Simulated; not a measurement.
**Rb2CdSe2O6: what the settings do to the optical spectrum**

Settings are changed, step by step, from a base run on Rb2CdSe2O6.

Calculated with an electronic-structure code; DFT, PBE, plane-wave PAW, default files, scalar-relativistic, independent-particle optical response without local fields.

This is a report of a sequence of runs, with most program output left out.

## Step 1: Set-up

The structure is trigonal, space group R-3m (No. 166). Conventional cell: a = 5.750 Å, b = 5.750 Å, c = 19.669 Å, α = 90.00°, β = 90.00°, γ = 120.00°. Nearest to Cd lie 6 O at 2.33 Å. Nearest to Rb lie 9 O at 2.97 to 3.12 Å. Se has 3 O at 1.69 Å nearest. O has 1 Se at 1.69 Å and 1 Cd at 2.33 Å and 3 Rb at 2.97 to 3.12 Å nearest. Farther neighbours and most contacts between anions are not listed.

Coordinates:

```cif
data_structure
_symmetry_space_group_name_H-M 'R-3m:H'
_symmetry_Int_Tables_number 166
_cell_length_a 5.7503
_cell_length_b 5.7503
_cell_length_c 19.6685
_cell_angle_alpha 90.000
_cell_angle_beta 90.000
_cell_angle_gamma 120.000
_cell_volume 563.23
loop_
_atom_site_label
_atom_site_type_symbol
_atom_site_symmetry_multiplicity
_atom_site_Wyckoff_symbol
_atom_site_fract_x
_atom_site_fract_y
_atom_site_fract_z
_atom_site_occupancy
Cd1 Cd 3 a 0.00000 0.00000 0.00000 1
Rb1 Rb 6 c 0.33333 0.66667 0.86290 1
Se1 Se 6 c 0.66667 0.33333 0.70642 1
O1 O 18 h 0.51293 0.02587 0.74266 1
```

## Step 2: Spectrum

With the density converged, the vertical transitions are summed over the zone.

input.yaml reads:

```yaml
crystal:
  lattice:
    - [2.87515, 1.6599686265, 6.5561666667]
    - [-2.87515, 1.6599686265, 6.5561666667]
    - [0.0, -3.3199372529, 6.5561666667]
  atoms:
    - { symbol: Cd, position: [0.0, 0.0, 0.0] }
    - { symbol: Rb, position: [0.1962333333, 0.1962333333, 0.1962333333] }
    - { symbol: Rb, position: [0.8037666667, 0.8037666667, 0.8037666667] }
    - { symbol: Se, position: [0.3730833333, 0.3730833333, 0.3730833333] }
    - { symbol: Se, position: [0.6269166667, 0.6269166667, 0.6269166667] }
    - { symbol: O, position: [0.25559, 0.25559, 0.71679] }
    - { symbol: O, position: [0.71679, 0.25559, 0.25559] }
    - { symbol: O, position: [0.25559, 0.71679, 0.25559] }
    - { symbol: O, position: [0.28321, 0.74441, 0.74441] }
    - { symbol: O, position: [0.74441, 0.74441, 0.28321] }
    - { symbol: O, position: [0.74441, 0.28321, 0.74441] }
kpoints:
  mp_grid: { grid: [5, 5, 5] }
scf:
  occupations: { method: fixed }
hamiltonian:
  xc: pbe
  pseudopotentials: { kind: paw }
output:
  optics:
    e_range: [0, 14]
    de: 0.05
    sigma: 0.15
    nscf_kmesh: { grid: [6, 6, 6] }
    bands: { spectra_wanted_up_to: 14 }
```

Command:

```
> dft run input.yaml --threads 4 --pin off --max-ram 8192MiB --backend cpu --events-out ev --progress --plain --runs-dir out
```

The job ended after 77 s (4 threads of Intel Xeon 6975P-C (Granite Rapids), shared host; peak memory 2.5 GiB; 4.4 min of CPU time).

Numbers from this step:

```
electronic dielectric constant ε∞, mean over x, y and z (by symmetry where fewer were run) : 3.597
absorption onset, first axis (α over 10⁴ cm⁻¹, or the direct gap if that lies higher)      : 4.300 eV
main peak of Im epsilon, first axis                                                        : 5.201 eV
least direct gap on the mesh                                                               : 4.120 eV
bands summed                                                                               : 112
spectra valid up to                                                                        : 23.65 eV
program's estimate of the k-sum error in Im epsilon                                        : 0.07 %
electrons in the f-sum                                                                     : 49.12
```

The Im ε has structure finer than the step of the table below, so its rows give means over 0.5 eV, whole bins alone (the curve runs from 0 to 14 eV). Peaks (eV: height): E ∥ x or y 5.20: 5.30, 7.25: 4.91, 8.85: 3.64, 11.40: 2.82; E ∥ z 5.95: 3.14, 7.25: 1.98, 7.95: 2.71, 9.55: 4.77, 11.50: 3.43.

The Im ε by photon energy; means over each step:

```
photon energy (eV)  E ∥ x or y   E ∥ z
               3.5           0       0
               4.0     0.00598  0.0384
               4.5       0.861   0.269
               5.0        3.40   0.774
               5.5        4.12    2.10
               6.0        2.91    2.60
               6.5        3.60    1.72
               7.0        4.12    1.56
               7.5        3.61    1.60
               8.0        2.33    2.24
               8.5        2.88    1.19
               9.0        3.33    1.95
               9.5        2.47    4.27
              10.0        2.52    4.52
              10.5        2.44    2.99
              11.0        2.64    3.01
              11.5        2.70    3.11
              12.0        1.83    2.01
              12.5        1.42    1.85
              13.0        1.25    1.53
              13.5        1.27    1.17
```

## Step 3: Functional LDA

Another local or semilocal functional on the same cell shows how much of the result is the choice of functional.

This step: DFT, LDA, plane-wave PAW, default files, scalar-relativistic, independent-particle optical response without local fields.

input.yaml: that of step 2 with these lines changed.

```diff
@@ -22,3 +22,3 @@
 hamiltonian:
-  xc: pbe
+  xc: lda
   pseudopotentials: { kind: paw }
```

Run time: 76 s. Hardware: 4 threads; peak memory 2.4 GiB.

This step gave:

| Item | Value |
| --- | --- |
| electronic dielectric constant ε∞, mean over x, y and z (by symmetry where fewer were run) | 3.715 |
| absorption onset, first axis (α over 10⁴ cm⁻¹, or the direct gap if that lies higher) | 4.165 eV |
| main peak of Im epsilon, first axis | 5.077 eV |
| least direct gap on the mesh | 3.893 eV |
| spectra valid up to | 23.45 eV |
| electrons in the f-sum | 49.17 |

The Im ε, E ∥ x or y has structure finer than the step of the table below, so its rows give means over 0.5 eV, whole bins alone (the curve runs from 0 to 14 eV). Peaks (eV: height): base run 5.20: 5.30, 7.25: 4.91, 8.85: 3.64, 11.40: 2.82; functional LDA 5.10: 5.40, 7.15: 4.92, 8.75: 3.87, 11.20: 2.98.

The runs together, line E ∥ x or y. Im ε, E ∥ x or y against photon energy; means over each step:

```
photon energy (eV)  base run  functional LDA
               3.5         0          1.8e-5
               4.0   0.00598          0.0546
               4.5     0.861            1.30
               5.0      3.40            4.32
               5.5      4.12            3.95
               6.0      2.91            3.00
               6.5      3.60            3.76
               7.0      4.12            4.35
               7.5      3.61            3.30
               8.0      2.33            2.62
               8.5      2.88            3.15
               9.0      3.33            3.27
               9.5      2.47            2.72
              10.0      2.52            2.40
              10.5      2.44            2.66
              11.0      2.64            2.84
              11.5      2.70            2.44
              12.0      1.83            1.63
              12.5      1.42            1.51
              13.0      1.25            1.32
              13.5      1.27            1.44
```

ε∞ goes from 3.60 to 3.72, the least direct gap goes from 4.12 to 3.89 eV, the onset goes from 4.30 to 4.16 eV and the main peak goes from 5.20 to 5.08 eV, at about the same cost.

## Step 4: Functional r2SCAN

Against step 2, at the same geometry, the functional and the cutoff change.

One rung up from the GGA: a meta-GGA.

This step: DFT, r2SCAN, plane-wave PAW, default files, scalar-relativistic, independent-particle optical response without local fields.

input.yaml: that of step 3 with these lines changed.

```diff
@@ -22,3 +22,3 @@
 hamiltonian:
-  xc: lda
+  xc: r2scan
   pseudopotentials: { kind: paw }
```

Total energies of two functionals don't compare. The cutoff isn't typed and follows the default for these files.

Wall time 2.5 min (4 threads); peak memory 3.1 GiB; 8.1 min of CPU time.

Read-outs, printed or worked out from the files:

| Property | Result |
| --- | --- |
| electronic dielectric constant ε∞, mean over x, y and z (by symmetry where fewer were run) | 3.330 |
| absorption onset, first axis (α over 10⁴ cm⁻¹, or the direct gap if that lies higher) | 4.806 eV |
| main peak of Im epsilon, first axis | 5.731 eV |
| least direct gap on the mesh | 4.806 eV |
| bands summed | 111 |
| spectra valid up to | 24.66 eV |
| electrons in the f-sum | 50.82 |

The Im ε, E ∥ x or y has structure finer than the step of the table below, so its rows give means over 0.5 eV, whole bins alone (the curve runs from 0 to 14 eV). Peaks (eV: height): base run 5.20: 5.30, 7.25: 4.91, 8.85: 3.64, 11.40: 2.82; functional r2SCAN 5.75: 4.87, 7.80: 4.37, 9.45: 3.23, 12.30: 2.66.

The runs together, line E ∥ x or y. Table of Im ε, E ∥ x or y by photon energy; means over each step:

```
photon energy (eV)  base run  functional r2SCAN
               3.5         0                  0
               4.0   0.00598                  0
               4.5     0.861             0.0167
               5.0      3.40              0.958
               5.5      4.12               3.00
               6.0      2.91               3.66
               6.5      3.60               2.56
               7.0      4.12               3.31
               7.5      3.61               3.84
               8.0      2.33               3.42
               8.5      2.88               2.04
               9.0      3.33               2.55
               9.5      2.47               3.11
              10.0      2.52               2.42
              10.5      2.44               2.26
              11.0      2.64               2.14
              11.5      2.70               2.50
              12.0      1.83               2.41
              12.5      1.42               2.32
              13.0      1.25               1.52
              13.5      1.27               1.31
```

ε∞ goes from 3.60 to 3.33, the least direct gap goes from 4.12 to 4.81 eV, the onset goes from 4.30 to 4.81 eV and the main peak goes from 5.20 to 5.73 eV, at 2.0 times the base run's time.

## Step 5: Static response with local fields, r2SCAN

A static field by perturbation theory: the induced potential is included, and the Born charges come with it.

This step: DFT, r2SCAN, plane-wave PAW, default files, scalar-relativistic, static field response by perturbation theory with local fields.

input.yaml: that of step 4 with these lines changed.

```diff
@@ -24,8 +24,2 @@
   pseudopotentials: { kind: paw }
-output:
-  optics:
-    e_range: [0, 14]
-    de: 0.05
-    sigma: 0.15
-    nscf_kmesh: { grid: [6, 6, 6] }
-    bands: { spectra_wanted_up_to: 14 }
+dielectric: {}
```

Wall time 2.5 min (4 threads); peak memory 4.1 GiB.

Read-outs, printed or worked out from the files:

* electronic dielectric constant ε∞, mean over x, y and z (by symmetry where fewer were run): 3.024

ε∞ with local fields:

```
3.21 0.00 0.00
0.00 3.21 0.00
0.00 0.00 2.66
```

Diagonal elements. Born, by row:

```
atom  Z*xx (e)  Z*yy (e)  Z*zz (e)
 Cd1     2.876     2.876     1.862
 Rb2     1.247     1.247     1.425
 Rb3     1.247     1.247     1.425
 Se4     3.018     3.018     0.998
 Se5     3.018     3.018     0.998
  O6    -1.103    -2.699    -1.118
  O7      -2.3    -1.502    -1.118
  O8      -2.3    -1.502    -1.118
  O9      -2.3    -1.502    -1.118
 O10    -1.103    -2.699    -1.118
 O11      -2.3    -1.502    -1.118
```

The principal values of the ε∞ with local fields are 2.66, 3.21 and 3.21.

## Step 6: The ladder

Missteps, static runs and runs along another axis are left out of this table.

Times are for 4 threads of Intel Xeon 6975P-C (Granite Rapids), shared host. Results by setting:

```
no.                run  electronic dielectric constant ε∞, mean over x, y and z (by symmetry where fewer were run)  least direct gap on the mesh (eV)  absorption onset, first axis (α over 10⁴ cm⁻¹, or the direct gap if that lies higher) (eV)  main peak of Im epsilon, first axis (eV)     time  memory (GiB)
  1           spectrum                                                                                       3.597                              4.120                                                                                       4.300                                     5.201     77 s           2.5
  2     functional LDA                                                                                       3.715                              3.893                                                                                       4.165                                     5.077     76 s           2.4
  3  functional r2SCAN                                                                                       3.330                              4.806                                                                                       4.806                                     5.731  2.5 min           3.1
```

## Step 7: Outcome

```yaml
electronic_dielectric_constant_eps_infinity_mean_over_x_y_and_z_by_symmetry_where_fewer_were_run_independent_particles: 3.60
absorption_onset_first_axis_alpha_over_1e4_cm_minus1_or_the_direct_gap_if_that_lies_higher: 4.30 eV
main_peak_of_im_epsilon_first_axis: 5.20 eV
electronic_dielectric_constant_eps_infinity_mean_over_x_y_and_z_by_symmetry_where_fewer_were_run_static_response_with_local_fields_r2scan: 3.02
```

**Reading.** ε∞ moves most in “functional r2SCAN” (-7 %) and “functional LDA” (+3 %). The absorption coefficient passes 10⁴ cm⁻¹ at 4.30 eV, in the ultraviolet, so the visible is passed. Across the runs of step 6 the electronic dielectric constant ε∞, mean over x, y and z (by symmetry where fewer were run) runs from 3.33 (functional r2SCAN) to 3.72 (functional LDA), while the wall time spans a factor of 2.0. In the base spectrum excitons and phonon-assisted transitions are missing, and so are local fields; PBE gaps are as a rule too small, which pulls the onset down and ε∞ up. In the base run ε includes the program's bounded estimate of what the bands above those summed add.

[Logs are printed without paths, hosts, clocks, repeated set-up lines and the standing remarks that a program may print on its own settings, such as how far it seeks lower states.]

[Hosts, paths, dates, database ids (printed as entryN), source tags and the programs' standing remarks are cut or masked in the printed files.]
